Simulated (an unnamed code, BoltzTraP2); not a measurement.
**Strain and the band edges of Li2HN**

What does a small strain do to the gap and valleys of Li2HN? The cell was relaxed beforehand at this level; its volume lies 6.7 % under that of the starting entry.

Main program and level: unnamed code; DFT PBEsol, scalar-relativistic, plane waves, PAW.

## Step 1: The starting structure

Symmetry: Imm2, No. 44, orthorhombic system. The conventional cell has a = 3.540 Å, b = 5.486 Å, c = 3.190 Å, α = 90.00°, β = 90.00°, γ = 90.00°. Li has 1 H at 1.76 Å and 3 N at 2.11 to 2.14 Å nearest. H has 1 N at 1.04 Å and 2 Li at 1.76 Å nearest. Nearest to N lie 2 H at 1.04 to 2.15 Å and 6 Li at 2.11 to 2.14 Å. Farther neighbours and most contacts between anions are not listed.

## Step 2: Tighter thresholds

The runs that follow take small differences, which need a base closer to rest than an ordinary relaxation gives.

File input.yaml:

```yaml
crystal:
  lattice:
    - [-1.7702379142, 2.7428445539, 1.5948760422]
    - [1.7702379142, -2.7428445539, 1.5948760422]
    - [1.7702379142, 2.7428445539, -1.5948760422]
  atoms:
    - { symbol: Li, position: [0.793447354, 0.5012126782, 0.2922346758] }
    - { symbol: Li, position: [0.2089780024, 0.5012126782, 0.7077653242] }
    - { symbol: H, position: [0.2715972533, 0.2715972533, 0.0] }
    - { symbol: "N", position: [0.9459773903, 0.9459773903, 0.0] }
kpoints:
  mp_grid: { grid: [10, 10, 10] }
hamiltonian:
  xc: pbesol
scf:
  occupations: { method: fixed }
output:
  forces: true
  stress: true
  eigenvalues: true
relax:
  adjacent_minimum: "off"
  f_tol: 0.001
  max_steps: 60
  cell: { stress_tol: 0.01 }
```

The run is started by

```
$ dft run input.yaml --threads 2 --pin off --max-ram 5120MiB --backend cpu --events-out ev --progress --plain --runs-dir out
```

Numbers of over 12 decimals in the logs are rounded to 6 here.

The log of the run:

```text
Engine: dft, aarch64-unknown-linux-gnu
Pseudopotentials: kind: paw
Pseudopotential: Li, paw, valence charge 3, recommended cutoff 420 eV (normal), Li.paw
Pseudopotential: H, paw, valence charge 1, recommended cutoff 420 eV (normal), H.paw
Pseudopotential: N, paw, valence charge 5, recommended cutoff 420 eV (normal), N.paw
Functional definition: PBEsol
  exchange = pbesol_x
[...]
cell:  # Å, volume = 30.9672 Å³
    - [-1.770319, 2.742737, 1.594434]
    - [1.770319, -2.742737, 1.594434]
    - [1.770319, 2.742737, -1.594434]
  atoms:
    - { symbol: Li, position: [0.793391, 0.501169, 0.292222] }
    - { symbol: Li, position: [0.208947, 0.501169, 0.707778] }
    - { symbol: H, position: [0.271684, 0.271684, 0] }
    - { symbol: N, position: [0.945978, 0.945978, 0] }
[key lines of the parts left out:]
SCF converged after 5 iterations
Free energy (F): -802.040938 eV
Fermi energy:    3.102950 eV
P = ⅓ Tr σ = -0.0006 GPa (-0.006 kbar)
```

Run time: 9.1 s. Hardware: 2 threads of Arm Neoverse V2, shared host; peak memory 0.37 GiB; 18 s of CPU time.

Little changed from the start: no atom moved by 0.005 Å and no cell edge by 0.1 %.

This step gave:

```yaml
free_energy: -802.0409 eV
pressure: -6.49e-4 GPa
energy_per_atom: -200.5102 eV
volume_per_atom: 7.742 Å³
vbm_k: 0.1, 0.1, -0.1000
cbm_k: 0, -0.5, 0
gap_on_the_ground_state_mesh: 2.970 eV
direct_gap_on_the_ground_state_mesh: 3.503 eV
```

## Step 3: Curvature at the band edges

Central differences along 13 directions give the curvature at each extremum. Two step lengths are used, which the caption names.

File input.yaml:

```yaml
crystal:
  lattice:
    - [-1.7703192799, 2.7427372211, 1.5944344328]
    - [1.7703192799, -2.7427372211, 1.5944344328]
    - [1.7703192799, 2.7427372211, -1.5944344328]
  atoms:
    - { symbol: Li, position: [0.7933914464, 0.5011693439, 0.2922221025] }
    - { symbol: Li, position: [0.2089472413, 0.5011693439, 0.7077778975] }
    - { symbol: H, position: [0.2716835783, 0.2716835783, 0.0] }
    - { symbol: "N", position: [0.9459777339, 0.9459777339, 0.0] }
kpoints:
  mp_grid: { grid: [10, 10, 10] }
hamiltonian:
  xc: pbesol
scf:
  occupations: { method: gaussian, width: 0.01 }
  n_extra_bands: 10
output:
  eigenvalues: true
  eigenstates:
    kpoints:
      - [0.0, -0.5, 0.0]
      - [-0.002254041, -0.497745959, 0.002254041]
      - [0.003492161, -0.503492161, 0.003492161]
      - [0.002030097, -0.497969903, -0.002030097]
      - [0.000875484, -0.500875484, 0.004063178]
      - [-0.004063178, -0.495936822, -0.000875484]
      - [-0.000158352, -0.496970657, 0.000158352]
      - [-0.003029343, -0.499841648, 0.003029343]
      [... 257 more points cut here ...]
checkpoint:
  read: start.run
  write: ck
  compress: false
  write_wavefunctions: false
  write_every: 100000
```

The log of the run:

```text
Warning: checkpoint.read: basis.xc_grid differs: saved 2, current 1 (points along each axis for each point of the dense box; where the key is left out runs that use forces, runs that use the stress, dielectric runs by a finite field, finite-displacement phonons, runs of phonons.displacement_patterns under a GGA or a meta-GGA, phonons by method: dfpt, dielectric runs by the response, runs on support functions, runs on [...]
[...]
--- Band table (eV; the first three rows and the last of 171) ---
  k-point 0: bands = [... 2 lower, -10.9670, 0.8270, 3.0459, 3.0994, 6.6026, 10.3066, 11.0954, 13.1162, ... 6 higher]
  k-point 1: bands = [... 2 lower, -10.9477, 0.8087, 2.6852, 2.9975, 6.8633, 10.4298, 11.2501, 13.2360, ... 6 higher]
  k-point 2: bands = [... 2 lower, -10.8955, 0.7588, 1.8929, 2.7851, 7.4217, 10.6487, 11.5173, 13.3950, ... 6 higher]
  k-point 170: bands = [... 2 lower, -10.7119, 0.2682, 0.9240, 1.6587, 6.3797, 11.9544, 13.7165, 14.4281, ... 6 higher]
[key lines of the parts left out:]
SCF converged after 6 iterations
Free energy (F): -802.040945 eV
Fermi energy:    4.588077 eV
```

Elapsed: 6.1 s, on 2 threads; peak memory 0.36 GiB; 12 s of CPU time.

Numbers from this step:

```yaml
gap: 2.954 eV
least_direct_gap_at_the_extrema: 3.503 eV
```

Principal masses from central differences at 0.008 and 0.03 1/Å; none where several bands meet, where no mass tensor could be fitted or where the gap at the point is too small for a parabola. Band extrema:

```
      band            point      k1      k2       k3  valleys in the zone  degeneracy  E - E_VBM (eV)  direct gap there (eV)  m1 (m_e)  m2 (m_e)  m3 (m_e)  DOS mass of one valley (m_e)  conductivity mass (m_e)  non-parabolicity (1/eV)
conduction                R       0    -0.5        0                    2           1           2.954                  4.157     0.372     0.377     0.681                         0.457                    0.441                        -
conduction                X    -0.5    -0.5     -0.5                    1           1            3.26                  4.721       0.3     0.433      1.05                         0.514                    0.455                        -
conduction                Γ       0       0        0                    1           1           3.483                  3.503     0.466      0.57     0.589                         0.539                    0.536                        -
   valence  Γ-LAMBDA_0 0.42  0.1394  0.1394  -0.1394                    2           1               0                   4.69     0.655      1.87      4.14                          1.72                      1.3                        -
   valence                Γ       0       0        0                    1           1         -0.0201                  3.503     0.563      1.14      5.35                          1.51                     1.06                        -
```

The refined gap is 2.954 eV, 17 meV under the value on the ground-state mesh, which misses an extremum.

## Step 4: Strained cell: uniform, +0.5 %

Uniform scaling of the cell gives the volume potentials and the stiffness against it.

The cell differs from the one that the last finished run ended in (a 3.633 → 3.651 Å, b 3.633 → 3.651 Å, c 3.633 → 3.651 Å).

File input.yaml:

```yaml
crystal:
  lattice:
    - [-1.7791708763, 2.7564509072, 1.602406605]
    - [1.7791708763, -2.7564509072, 1.602406605]
    - [1.7791708763, 2.7564509072, -1.602406605]
  atoms:
    - { symbol: Li, position: [0.7933914464, 0.5011693439, 0.2922221025] }
    - { symbol: Li, position: [0.2089472413, 0.5011693439, 0.7077778975] }
    - { symbol: H, position: [0.2716835783, 0.2716835783, 0.0] }
    - { symbol: "N", position: [0.9459777339, 0.9459777339, 0.0] }
kpoints:
  mp_grid: { grid: [8, 8, 8] }
hamiltonian:
  xc: pbesol
scf:
  occupations: { method: gaussian, width: 0.01 }
  n_extra_bands: 7
output:
  forces: true
  stress: true
  eigenvalues: true
  eigenstates:
    kpoints:
      - [0.5, 0.0, 0.5]
      - [0.0, 0.5, 0.0]
      - [0.5, 0.5, 0.5]
      - [0.0, 0.0, 0.0]
      - [-0.139388235, -0.139388235, 0.139388235]
  write_potential: true
  volumetric_format: npy
relax:
  adjacent_minimum: "off"
  f_tol: 0.002
  max_steps: 30
```

The log of the run:

```text
[...]
--- Relaxed structure (4 steps of the walk, 4 accepted, 0 SCFs on fresh bases) ---
  F+E_penalty+E_count = -802.03966095 eV   max|allowed force component| = 9.051e-4 eV/Å
  atoms:
    - { symbol: Li, position: [0.794220, 0.502052, 0.292167] }
    - { symbol: Li, position: [0.209885, 0.502052, 0.707833] }
    - { symbol: H, position: [0.270068, 0.270068, 0] }
    - { symbol: N, position: [0.945827, 0.945827, 0] }
[key lines of the parts left out:]
SCF converged after 6 iterations
Free energy (F): -802.039661 eV
Fermi energy:    4.495663 eV
P = ⅓ Tr σ = -0.8408 GPa (-8.408 kbar)
```

It took 6.3 s on 2 threads; peak memory 0.34 GiB.

Step by step:

```
step  energy less that of the first step (eV)  largest force component (eV/Å)
   1                                   0.0000                          0.1679
   2                                  -0.0003                          0.0622
   3                                  -0.0004                          0.0051
   4                                  -0.0004                          0.0009
```

The run keeps the 4 symmetry operations that it works with, so distortions that break them were not tested.

Final coordinates:

```xyz
4
Lattice="-1.7792 2.7565 1.6024 1.7792 -2.7565 1.6024 1.7792 2.7565 -1.6024" Properties=species:S:1:pos:R:3 pbc="T T T"
Li    0.0000    1.6107    1.6090
Li    1.7792    1.1458    0.0066
H     0.0000    0.0000    0.8655
N     0.0000    0.0000    3.0312
```

From the run's Fermi level; bands 1 to 6 are filled. Levels at the listed points:

```
     k1       k2      k3  band 4 (eV)  band 5 (eV)  band 6 (eV)  band 7 (eV)  band 8 (eV)  band 9 (eV)
    0.5        0     0.5       -6.813       -2.752       -2.666        1.473        7.484        9.177
      0      0.5       0       -6.813       -2.752       -2.666        1.473        7.484        9.177
    0.5      0.5     0.5       -4.329       -3.651       -2.907        1.763         7.29        8.981
      0        0       0       -3.783       -1.542       -1.493        1.922        5.684         6.45
-0.1394  -0.1394  0.1394       -5.929       -1.779        -1.47        3.127          6.5        7.466
```

The pressure is -0.84 GPa.

From the first step to the last the energy fell by 0.000 eV, and the largest move was 0.005 Å (H3).

## Step 5: Strained cell: uniform, -0.5 %

The same strain reversed: the difference of the two runs gives the linear term.

The cell differs from the one that the last finished run ended in (a 3.651 → 3.615 Å, b 3.651 → 3.615 Å, c 3.651 → 3.615 Å).

Edit input.yaml of step 4 so:

```diff
@@ -2,5 +2,5 @@
   lattice:
-    - [-1.7791708763, 2.7564509072, 1.602406605]
-    - [1.7791708763, -2.7564509072, 1.602406605]
-    - [1.7791708763, 2.7564509072, -1.602406605]
+    - [-1.7614676835, 2.729023535, 1.5864622607]
+    - [1.7614676835, -2.729023535, 1.5864622607]
+    - [1.7614676835, 2.729023535, -1.5864622607]
   atoms:
```

The log of the run:

```text
[...]
Crystal: 4 atoms, lattice volume = 30.505 Å³
Basis set: ecut = 420 eV, 577 PW (Γ), exchange–correlation on 50×50×50 points (8 copies of the dense FFT grid, shifted against one another)
Bands: 13, of which v1, the nominal top of the filled ones, is band 6 counted from 1 (5 counted from 0)
Symmetry: 4 space group operations
[...]
--- Relaxed structure (4 steps of the walk, 4 accepted, 0 SCFs on fresh bases) ---
  F+E_penalty+E_count = -802.03961822 eV   max|allowed force component| = 4.790e-4 eV/Å
  atoms:
    - { symbol: Li, position: [0.792576, 0.500296, 0.292280] }
    - { symbol: Li, position: [0.208016, 0.500296, 0.707720] }
    - { symbol: H, position: [0.273292, 0.273292, 0.0] }
    - { symbol: N, position: [0.946116, 0.946116, 0.0] }
[key lines of the parts left out:]
SCF converged after 6 iterations
Free energy (F): -802.039618 eV
Fermi energy:    4.696592 eV
P = ⅓ Tr σ = 0.8957 GPa (8.957 kbar)
```

It took 6.1 s on 2 threads; peak memory 0.34 GiB; 12 s of CPU time.

Step by step:

```
step  energy less that of the first step (eV)  largest force component (eV/Å)
   1                                   0.0000                          0.1730
   2                                  -0.0004                          0.0625
   3                                  -0.0004                          0.0042
   4                                  -0.0004                          0.0005
```

The run keeps the 4 symmetry operations that it works with, so distortions that break them were not tested.

Final coordinates:

```xyz
4
Lattice="-1.7615 2.7290 1.5865 1.7615 -2.7290 1.5865 1.7615 2.7290 -1.5865" Properties=species:S:1:pos:R:3 pbc="T T T"
Li    0.0000    1.5953    1.5874
Li    1.7615    1.1337    0.0009
H     0.0000    0.0000    0.8671
N     0.0000    0.0000    3.0020
```

From the run's Fermi level; bands 1 to 6 are filled. Levels at the listed points:

```
     k1       k2      k3  band 4 (eV)  band 5 (eV)  band 6 (eV)  band 7 (eV)  band 8 (eV)  band 9 (eV)
    0.5        0     0.5       -6.915       -2.803       -2.692        1.483        7.691        9.358
      0      0.5       0       -6.915       -2.803       -2.692        1.483        7.691        9.358
    0.5      0.5     0.5       -4.325       -3.691       -2.966        1.806         7.43        9.265
      0        0       0       -3.752       -1.556       -1.498        2.095        5.739        6.551
-0.1394  -0.1394  0.1394       -5.987       -1.794        -1.48        3.302        6.619        7.606
```

The pressure is 0.90 GPa.

From the first step to the last the energy fell by 0.000 eV, and the largest move was 0.005 Å (H3).

## Step 6: Strained cell: along x, +0.5 %

A stretch along x gives the potentials and stresses for that axis.

Edit input.yaml of step 5 so:

```diff
@@ -2,5 +2,5 @@
   lattice:
-    - [-1.7614676835, 2.729023535, 1.5864622607]
-    - [1.7614676835, -2.729023535, 1.5864622607]
-    - [1.7614676835, 2.729023535, -1.5864622607]
+    - [-1.7791708763, 2.7427372211, 1.5944344328]
+    - [1.7791708763, -2.7427372211, 1.5944344328]
+    - [1.7791708763, 2.7427372211, -1.5944344328]
   atoms:
```

The log of the run:

```text
[...]
Crystal: 4 atoms, lattice volume = 31.122 Å³
Basis set: ecut = 420 eV, 597 PW (Γ), exchange–correlation on 50×50×50 points (8 copies of the dense FFT grid, shifted against one another)
Bands: 13, of which v1, the nominal top of the filled ones, is band 6 counted from 1 (5 counted from 0)
Symmetry: 4 space group operations
[...]
--- Relaxed structure (3 steps of the walk, 3 accepted, 0 SCFs on fresh bases) ---
  F+E_penalty+E_count = -802.04058156 eV   max|allowed force component| = 8.250e-4 eV/Å
  atoms:
    - { symbol: Li, position: [0.793427, 0.501379, 0.292048] }
    - { symbol: Li, position: [0.209332, 0.501379, 0.707952] }
    - { symbol: H, position: [0.271452, 0.271452, 0] }
    - { symbol: N, position: [0.945790, 0.945790, 0] }
[key lines of the parts left out:]
SCF converged after 6 iterations
Free energy (F): -802.040582 eV
Fermi energy:    4.558597 eV
P = ⅓ Tr σ = -0.3150 GPa (-3.150 kbar)
```

Elapsed: 4.9 s, on 2 threads; peak memory 0.34 GiB; 9.5 s of CPU time.

No atom moved by 0.005 Å in the relaxation.

From the run's Fermi level; bands 1 to 6 are filled. Levels at the listed points:

```
     k1       k2      k3  band 4 (eV)  band 5 (eV)  band 6 (eV)  band 7 (eV)  band 8 (eV)  band 9 (eV)
    0.5        0     0.5       -6.858        -2.76       -2.662         1.48        7.572        9.261
      0      0.5       0       -6.858        -2.76       -2.662         1.48        7.572        9.261
    0.5      0.5     0.5       -4.311       -3.658        -2.95        1.779        7.311         9.11
      0        0       0        -3.76       -1.553       -1.489        1.996        5.667        6.444
-0.1394  -0.1394  0.1394       -5.944       -1.779       -1.478        3.179        6.588        7.501
```

## Step 7: Strained cell: along x, -0.5 %

The same strain reversed: the difference of the two runs gives the linear term.

Edit input.yaml of step 6 so:

```diff
@@ -2,5 +2,5 @@
   lattice:
-    - [-1.7791708763, 2.7427372211, 1.5944344328]
-    - [1.7791708763, -2.7427372211, 1.5944344328]
-    - [1.7791708763, 2.7427372211, -1.5944344328]
+    - [-1.7614676835, 2.7427372211, 1.5944344328]
+    - [1.7614676835, -2.7427372211, 1.5944344328]
+    - [1.7614676835, 2.7427372211, -1.5944344328]
   atoms:
```

The log of the run:

```text
[...]
Crystal: 4 atoms, lattice volume = 30.812 Å³
Basis set: ecut = 420 eV, 589 PW (Γ), exchange–correlation on 50×50×50 points (8 copies of the dense FFT grid, shifted against one another)
Bands: 13, of which v1, the nominal top of the filled ones, is band 6 counted from 1 (5 counted from 0)
Symmetry: 4 space group operations
[...]
--- Relaxed structure (3 steps of the walk, 3 accepted, 0 SCFs on fresh bases) ---
  F+E_penalty+E_count = -802.04057628 eV   max|allowed force component| = 7.062e-4 eV/Å
  atoms:
    - { symbol: Li, position: [0.793315, 0.500936, 0.292379] }
    - { symbol: Li, position: [0.208557, 0.500936, 0.707621] }
    - { symbol: H, position: [0.271934, 0.271934, 0] }
    - { symbol: N, position: [0.946194, 0.946194, 0] }
[key lines of the parts left out:]
SCF converged after 6 iterations
Free energy (F): -802.040576 eV
Fermi energy:    4.632417 eV
P = ⅓ Tr σ = 0.3275 GPa (3.275 kbar)
```

Elapsed: 4.8 s, on 2 threads; peak memory 0.34 GiB.

No atom moved by 0.005 Å in the relaxation.

From the run's Fermi level; bands 1 to 6 are filled. Levels at the listed points:

```
     k1       k2      k3  band 4 (eV)  band 5 (eV)  band 6 (eV)  band 7 (eV)  band 8 (eV)  band 9 (eV)
    0.5        0     0.5        -6.87       -2.795       -2.696        1.476        7.603        9.272
      0      0.5       0        -6.87       -2.795       -2.696        1.476        7.603        9.272
    0.5      0.5     0.5       -4.344       -3.685       -2.923        1.789        7.409        9.132
      0        0       0       -3.777       -1.546       -1.503        2.018        5.757        6.557
-0.1394  -0.1394  0.1394       -5.973       -1.795       -1.473        3.248        6.529        7.571
```

## Step 8: Strained cell: along y, +0.5 %

A stretch along y gives the potentials and stresses for that axis.

Edit input.yaml of step 7 so:

```diff
@@ -2,5 +2,5 @@
   lattice:
-    - [-1.7614676835, 2.7427372211, 1.5944344328]
-    - [1.7614676835, -2.7427372211, 1.5944344328]
-    - [1.7614676835, 2.7427372211, -1.5944344328]
+    - [-1.7703192799, 2.7564509072, 1.5944344328]
+    - [1.7703192799, -2.7564509072, 1.5944344328]
+    - [1.7703192799, 2.7564509072, -1.5944344328]
   atoms:
```

The log of the run:

```text
[...]
Crystal: 4 atoms, lattice volume = 31.122 Å³
Basis set: ecut = 420 eV, 597 PW (Γ), exchange–correlation on 50×50×50 points (8 copies of the dense FFT grid, shifted against one another)
Bands: 13, of which v1, the nominal top of the filled ones, is band 6 counted from 1 (5 counted from 0)
Symmetry: 4 space group operations
[...]
--- Relaxed structure (4 steps of the walk, 4 accepted, 0 SCFs on fresh bases) ---
  F+E_penalty+E_count = -802.04058386 eV   max|allowed force component| = 1.681e-4 eV/Å
  atoms:
    - { symbol: Li, position: [0.793278, 0.500649, 0.292630] }
    - { symbol: Li, position: [0.208019, 0.500649, 0.707370] }
    - { symbol: H, position: [0.272300, 0.272300, 0.0] }
    - { symbol: N, position: [0.946403, 0.946403, 0.0] }
[key lines of the parts left out:]
SCF converged after 6 iterations
Free energy (F): -802.040584 eV
Fermi energy:    4.562534 eV
P = ⅓ Tr σ = -0.3348 GPa (-3.348 kbar)
```

The job ended after 6.3 s (2 threads; peak memory 0.34 GiB).

From the run's Fermi level; bands 1 to 6 are filled. Levels at the listed points:

```
     k1       k2      k3  band 4 (eV)  band 5 (eV)  band 6 (eV)  band 7 (eV)  band 8 (eV)  band 9 (eV)
    0.5        0     0.5       -6.847        -2.77       -2.671        1.472        7.536        9.166
      0      0.5       0       -6.847        -2.77       -2.671        1.472        7.536        9.166
    0.5      0.5     0.5       -4.297       -3.676        -2.91          1.8        7.354        9.027
      0        0       0       -3.752       -1.546       -1.505        1.979        5.731         6.48
-0.1394  -0.1394  0.1394       -5.945       -1.785       -1.468         3.19         6.49        7.536
```

(Part 1 of 2 ends here.)

[Launcher and loader lines and one remark on files are left out of these logs.]

[Logs are printed without paths, hosts, clocks, repeated set-up lines and the standing remarks that a program may print on its own settings, such as how far it seeks lower states.]

[Hosts, paths, dates, database ids (printed as entryN), source tags and the programs' standing remarks are cut or masked in the printed files.]
